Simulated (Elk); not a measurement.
# LiCl (Fm-3m): optical spectra by all-electron TDDFT kernels and BSE, part 2 of 2

Wanted: ε₂ and ε(0) of LiCl (Fm-3m) at five levels, with cost.

Elk 11.2.3 (patched build); PBE with a scissors shift, linear response and BSE, all-electron APW+lo. Known limits of the many-body steps: not at the basis limit; coarse k mesh; bindings not settled in the k mesh.

So far. Step 8 (Adiabatic LDA kernel): ε(0) = 2.60, tallest peak 6.48 at 11.20 eV. Step 10 (BSE): ε(0) = 2.90, tallest peak 14.2 at 7.35 eV; lowest state 7.306 eV.

The database entry behind the starting cell differs from later determinations by our own check (0.1 to 0.3 % short, probably kX units), so it need not match the best structure at ambient conditions.

### 11. BSE, triplet (no exchange term)

Level of this step: Bethe-Salpeter equation on PBE with a scissors shift, all-electron APW+lo (Elk).

Contents of elk.in:

```
tasks
  185
  186
  187

xctype
  20

rgkmax
  8.5

gmaxvr
  18.0

lmaxapw
  10

lmaxo
  8

nxlo
  2

lorbcnd
  .true.

autolinengy
  .true.

tshift
  .false.

ngridk
  4 4 4

vkloff
  0.05 0.15 0.25

nempty
  10

swidth
  0.00551

scissor
  0.08190

gmaxrf
  2.5

wplot
  351 100 0
  0.0 0.6452

optcomp
  1 1
  2 2
  3 3

nvbse
  3

ncbse
  3

hxbse
  .false.

sppath
  './'

avec
  0.0000000000 4.8467128727 4.8467128727
  4.8467128727 0.0000000000 4.8467128727
  4.8467128727 4.8467128727 -0.0000000000

atoms
  2
  'Li.in'
  1
  0.0000000000 0.0000000000 0.0000000000
  'Cl.in'
  1
  0.5000000000 0.5000000000 0.5000000000
```

On the command line:

```bash
> OMP_NUM_THREADS=4 elk > log
```

Numbers of over 12 decimals in the logs are rounded to 6 here.

Log:

```text
┌─────────────────────────────────┐
│ Elk code version 11.2.3 started │
└─────────────────────────────────┘

Info(readinput): the functional depends on the density's gradient
 muffin-tin radial points multiplied by    2.00000
 (not where nrmtscf is given)

┌────────────────────┐
│ Current task : 185 │
└────────────────────┘

Info(writehmlbse): setting up BSE Hamiltonian matrix
Info(hmldbse): 1 of 64 k-points
Info(hmldbse): 2 of 64 k-points
[... further progress lines ...]

Info(writehmlbse): BSE Hamiltonian matrix written to HMLBSE.OUT

┌────────────────────┐
│ Current task : 186 │
└────────────────────┘
Info(writeevbse): diagonalising the BSE Hamiltonian matrix

Info(writeevbse):
 BSE eigenvectors and eigenvalues written to EVBSE.OUT
 BSE eigenvalues written to EIGVAL_BSE.OUT

┌────────────────────┐
│ Current task : 187 │
└────────────────────┘

Info(dielectric_bse):
 dielectric tensor written to EPSILON_BSE_ij.OUT
 for components
  i = 1, j = 1
  i = 2, j = 2
  i = 3, j = 3

┌──────────────────┐
│ Elk code stopped │
└──────────────────┘
```

Run time: 19 s. Hardware: 4 threads of Arm Neoverse V1, shared host; peak memory 0.11 GiB; 78 s of CPU time.

The lowest triplet lies at 7.186 eV; without spin-orbit coupling triplets are dark, so no spectrum is read.

### 12. BSE, no direct term

elk.in: that of step 11 with these lines changed.

```diff
@@ -65,3 +65,3 @@
 
-hxbse
+hdbse
   .false.
```

On the command line:

```bash
> OMP_NUM_THREADS=4 elk > log
```

Log:

```text
┌─────────────────────────────────┐
│ Elk code version 11.2.3 started │
└─────────────────────────────────┘

Info(readinput): the functional depends on the density's gradient
 muffin-tin radial points multiplied by    2.00000
 (not where nrmtscf is given)

┌────────────────────┐
│ Current task : 185 │
└────────────────────┘

Info(writehmlbse): setting up BSE Hamiltonian matrix
Info(hmlxbse): 1 of 64 k-points
Info(hmlxbse): 2 of 64 k-points
[... further progress lines ...]

Info(writehmlbse): BSE Hamiltonian matrix written to HMLBSE.OUT

┌────────────────────┐
│ Current task : 186 │
└────────────────────┘
Info(writeevbse): diagonalising the BSE Hamiltonian matrix

Info(writeevbse):
 BSE eigenvectors and eigenvalues written to EVBSE.OUT
 BSE eigenvalues written to EIGVAL_BSE.OUT

┌────────────────────┐
│ Current task : 187 │
└────────────────────┘

Info(dielectric_bse):
 dielectric tensor written to EPSILON_BSE_ij.OUT
 for components
  i = 1, j = 1
  i = 2, j = 2
  i = 3, j = 3

┌──────────────────┐
│ Elk code stopped │
└──────────────────┘
```

Elapsed: 8.1 s, on 4 threads; peak memory 0.12 GiB.

ε(0) = 2.40, tallest peak 13.0 at 15.16 eV; lowest state 8.688 eV.

### 13. BSE, fewer transitions

elk.in: that of step 12 with these lines changed.

```diff
@@ -60,9 +60,6 @@
 nvbse
-  3
+  2
 
 ncbse
-  3
-
-hdbse
-  .false.
+  2
```

On the command line:

```bash
> OMP_NUM_THREADS=4 elk > log
```

Log:

```text
┌─────────────────────────────────┐
│ Elk code version 11.2.3 started │
└─────────────────────────────────┘

Info(readinput): the functional depends on the density's gradient
 muffin-tin radial points multiplied by    2.00000
 (not where nrmtscf is given)

┌────────────────────┐
│ Current task : 185 │
└────────────────────┘

Info(writehmlbse): setting up BSE Hamiltonian matrix
Info(hmlxbse): 1 of 64 k-points
Info(hmlxbse): 2 of 64 k-points
[... further progress lines ...]

Info(writehmlbse): BSE Hamiltonian matrix written to HMLBSE.OUT

┌────────────────────┐
│ Current task : 186 │
└────────────────────┘
Info(writeevbse): diagonalising the BSE Hamiltonian matrix

Info(writeevbse):
 BSE eigenvectors and eigenvalues written to EVBSE.OUT
 BSE eigenvalues written to EIGVAL_BSE.OUT

┌────────────────────┐
│ Current task : 187 │
└────────────────────┘

Info(dielectric_bse):
 dielectric tensor written to EPSILON_BSE_ij.OUT
 for components
  i = 1, j = 1
  i = 2, j = 2
  i = 3, j = 3

┌──────────────────┐
│ Elk code stopped │
└──────────────────┘
```

Wall time 19 s (4 threads); peak memory 0.11 GiB.

ε(0) = 2.43, tallest peak 11.5 at 7.90 eV; lowest state 7.382 eV.

### 14. BSE, beyond Tamm-Dancoff

elk.in: that of step 13 with these lines changed.

```diff
@@ -60,6 +60,9 @@
 nvbse
-  2
+  3
 
 ncbse
-  2
+  3
+
+bsefull
+  .true.
```

On the command line:

```bash
> OMP_NUM_THREADS=4 elk > log
```

Log:

```text
┌─────────────────────────────────┐
│ Elk code version 11.2.3 started │
└─────────────────────────────────┘

Info(readinput): the functional depends on the density's gradient
 muffin-tin radial points multiplied by    2.00000
 (not where nrmtscf is given)

┌────────────────────┐
│ Current task : 185 │
└────────────────────┘

Info(writehmlbse): setting up BSE Hamiltonian matrix
Info(hmlxbse): 1 of 64 k-points
Info(hmlxbse): 2 of 64 k-points
[... further progress lines ...]

Info(writehmlbse): BSE Hamiltonian matrix written to HMLBSE.OUT

┌────────────────────┐
│ Current task : 186 │
└────────────────────┘
Info(writeevbse): diagonalising the BSE Hamiltonian matrix

Info(writeevbse):
 BSE eigenvectors and eigenvalues written to EVBSE.OUT
 BSE eigenvalues written to EIGVAL_BSE.OUT

┌────────────────────┐
│ Current task : 187 │
└────────────────────┘

Info(dielectric_bse):
 dielectric tensor written to EPSILON_BSE_ij.OUT
 for components
  i = 1, j = 1
  i = 2, j = 2
  i = 3, j = 3

┌──────────────────┐
│ Elk code stopped │
└──────────────────┘
```

Wall time 48 s (4 threads); peak memory 0.14 GiB; 2.9 min of CPU time.

ε(0) = 2.90, tallest peak 14.1 at 7.35 eV; lowest state 7.305 eV.

### 15. BSE, another G cutoff than the screening file's

elk.in: that of step 14 with these lines changed.

```diff
@@ -48,3 +48,3 @@
 gmaxrf
-  2.5
+  3.5
 
@@ -64,5 +64,2 @@
   3
-
-bsefull
-  .true.
```

On the command line:

```bash
> OMP_NUM_THREADS=4 elk > log
```

Log:

```text
┌─────────────────────────────────┐
│ Elk code version 11.2.3 started │
└─────────────────────────────────┘

Info(readinput): the functional depends on the density's gradient
 muffin-tin radial points multiplied by    2.00000
 (not where nrmtscf is given)

┌────────────────────┐
│ Current task : 185 │
└────────────────────┘

Info(writehmlbse): setting up BSE Hamiltonian matrix
Info(hmlxbse): 1 of 64 k-points
Info(hmlxbse): 2 of 64 k-points
[... further progress lines ...]

Error(getcfgq): the file is not of this copy's label : EPSINV.OUT
 make it anew with this program

Program received signal SIGSEGV: Segmentation fault - invalid memory reference.

Backtrace for this error:
BLAS : Bad memory unallocation! :  256  0x5981a1000000
```

Elapsed: 7.7 s, on 4 threads; peak memory 0.12 GiB.

The run stopped with an error after 7.7 s.

The program's words: Error(getcfgq): the file is not of this copy's label : EPSINV.OUT make it anew with this program Program received signal SIGSEGV: Segmentation fault - invalid memory reference.

The fault put into this input: another G cutoff than the screening file's.

### 16. The spectra together

All on the shifted 4×4×4 mesh, broadened by 0.15 eV. Times are wall times on 4 threads of Arm Neoverse V1, shared host, good to a factor of about two. BSE times leave out the screening step.

```tsv
level	ε(0)	tallest peak (eV)	height	lowest state (eV)	binding (eV)	time
independent particles	2.86	11.15	8.60	-	-	1.1 s
RPA with local fields	2.50	11.20	5.92	-	-	2 s
bootstrap kernel	2.93	9.15	13.8	-	-	2.1 s
adiabatic LDA kernel	2.60	11.20	6.48	-	-	3 s
BSE	2.90	7.35	14.2	7.306	1.370	27 s
BSE, triplet (no exchange term)	-	-	-	7.186	1.490	19 s
BSE, no direct term	2.40	15.16	13.0	8.688	-0.012	8.1 s
BSE, fewer transitions	2.43	7.90	11.5	7.382	1.294	19 s
BSE, beyond Tamm-Dancoff	2.90	7.35	14.1	7.305	1.370	48 s
```

### 17. What came out

```json
{
 "PBE gap": "6.33 eV",
 "TB09 gap": "8.56 eV",
 "lowest exciton, BSE": "7.31 eV (not settled in the k mesh)",
 "kernel nearest to BSE": "bootstrap kernel"
}
```

What this shows: Judged by the weight under ε₂ up to 1 eV above the direct gap, bootstrap kernel comes nearest to BSE (70 % of it); the others hold 24 % (independent particles), 22 % (adiabatic LDA kernel) and 22 % (RPA with local fields). BSE puts the lowest exciton at 7.31 eV, 1.37 eV under the least direct gap on this mesh; one mesh cell's Coulomb term is 1.27 eV, so the binding is not shown settled. Local fields lower ε(0) from 2.86 to 2.50. BSE gives 2.90 from its narrow window of bands, against 2.40 without the direct term. No kernel puts its tallest peak under the direct gap; smaller peaks under it are not judged by this test. The variant «triplet (no exchange term)» moves the lowest state by −0.120 eV. The variant «no direct term» moves the lowest state by +1.382 eV. The variant «fewer transitions» moves the lowest state by +0.076 eV. The variant «beyond Tamm-Dancoff» moves the lowest state by under 1 meV. The mesh is coarse, so peak shapes are jagged and only trends between levels carry over. The shifted mesh breaks the symmetry, so axes that should agree can differ.

[Paths, hosts, dates, memory and timing lines, banners, echoed tables and standing remarks are left out of the program output.]

[Logs are printed without paths, hosts, clocks, repeated set-up lines and the standing remarks that a program may print on its own settings, such as how far it seeks lower states.]

[Runs of the session that timed out or met a known fault of the program may be left out.]

[Hosts, paths, dates, database ids (printed as entryN), source tags and the programs' standing remarks are cut or masked in the printed files.]
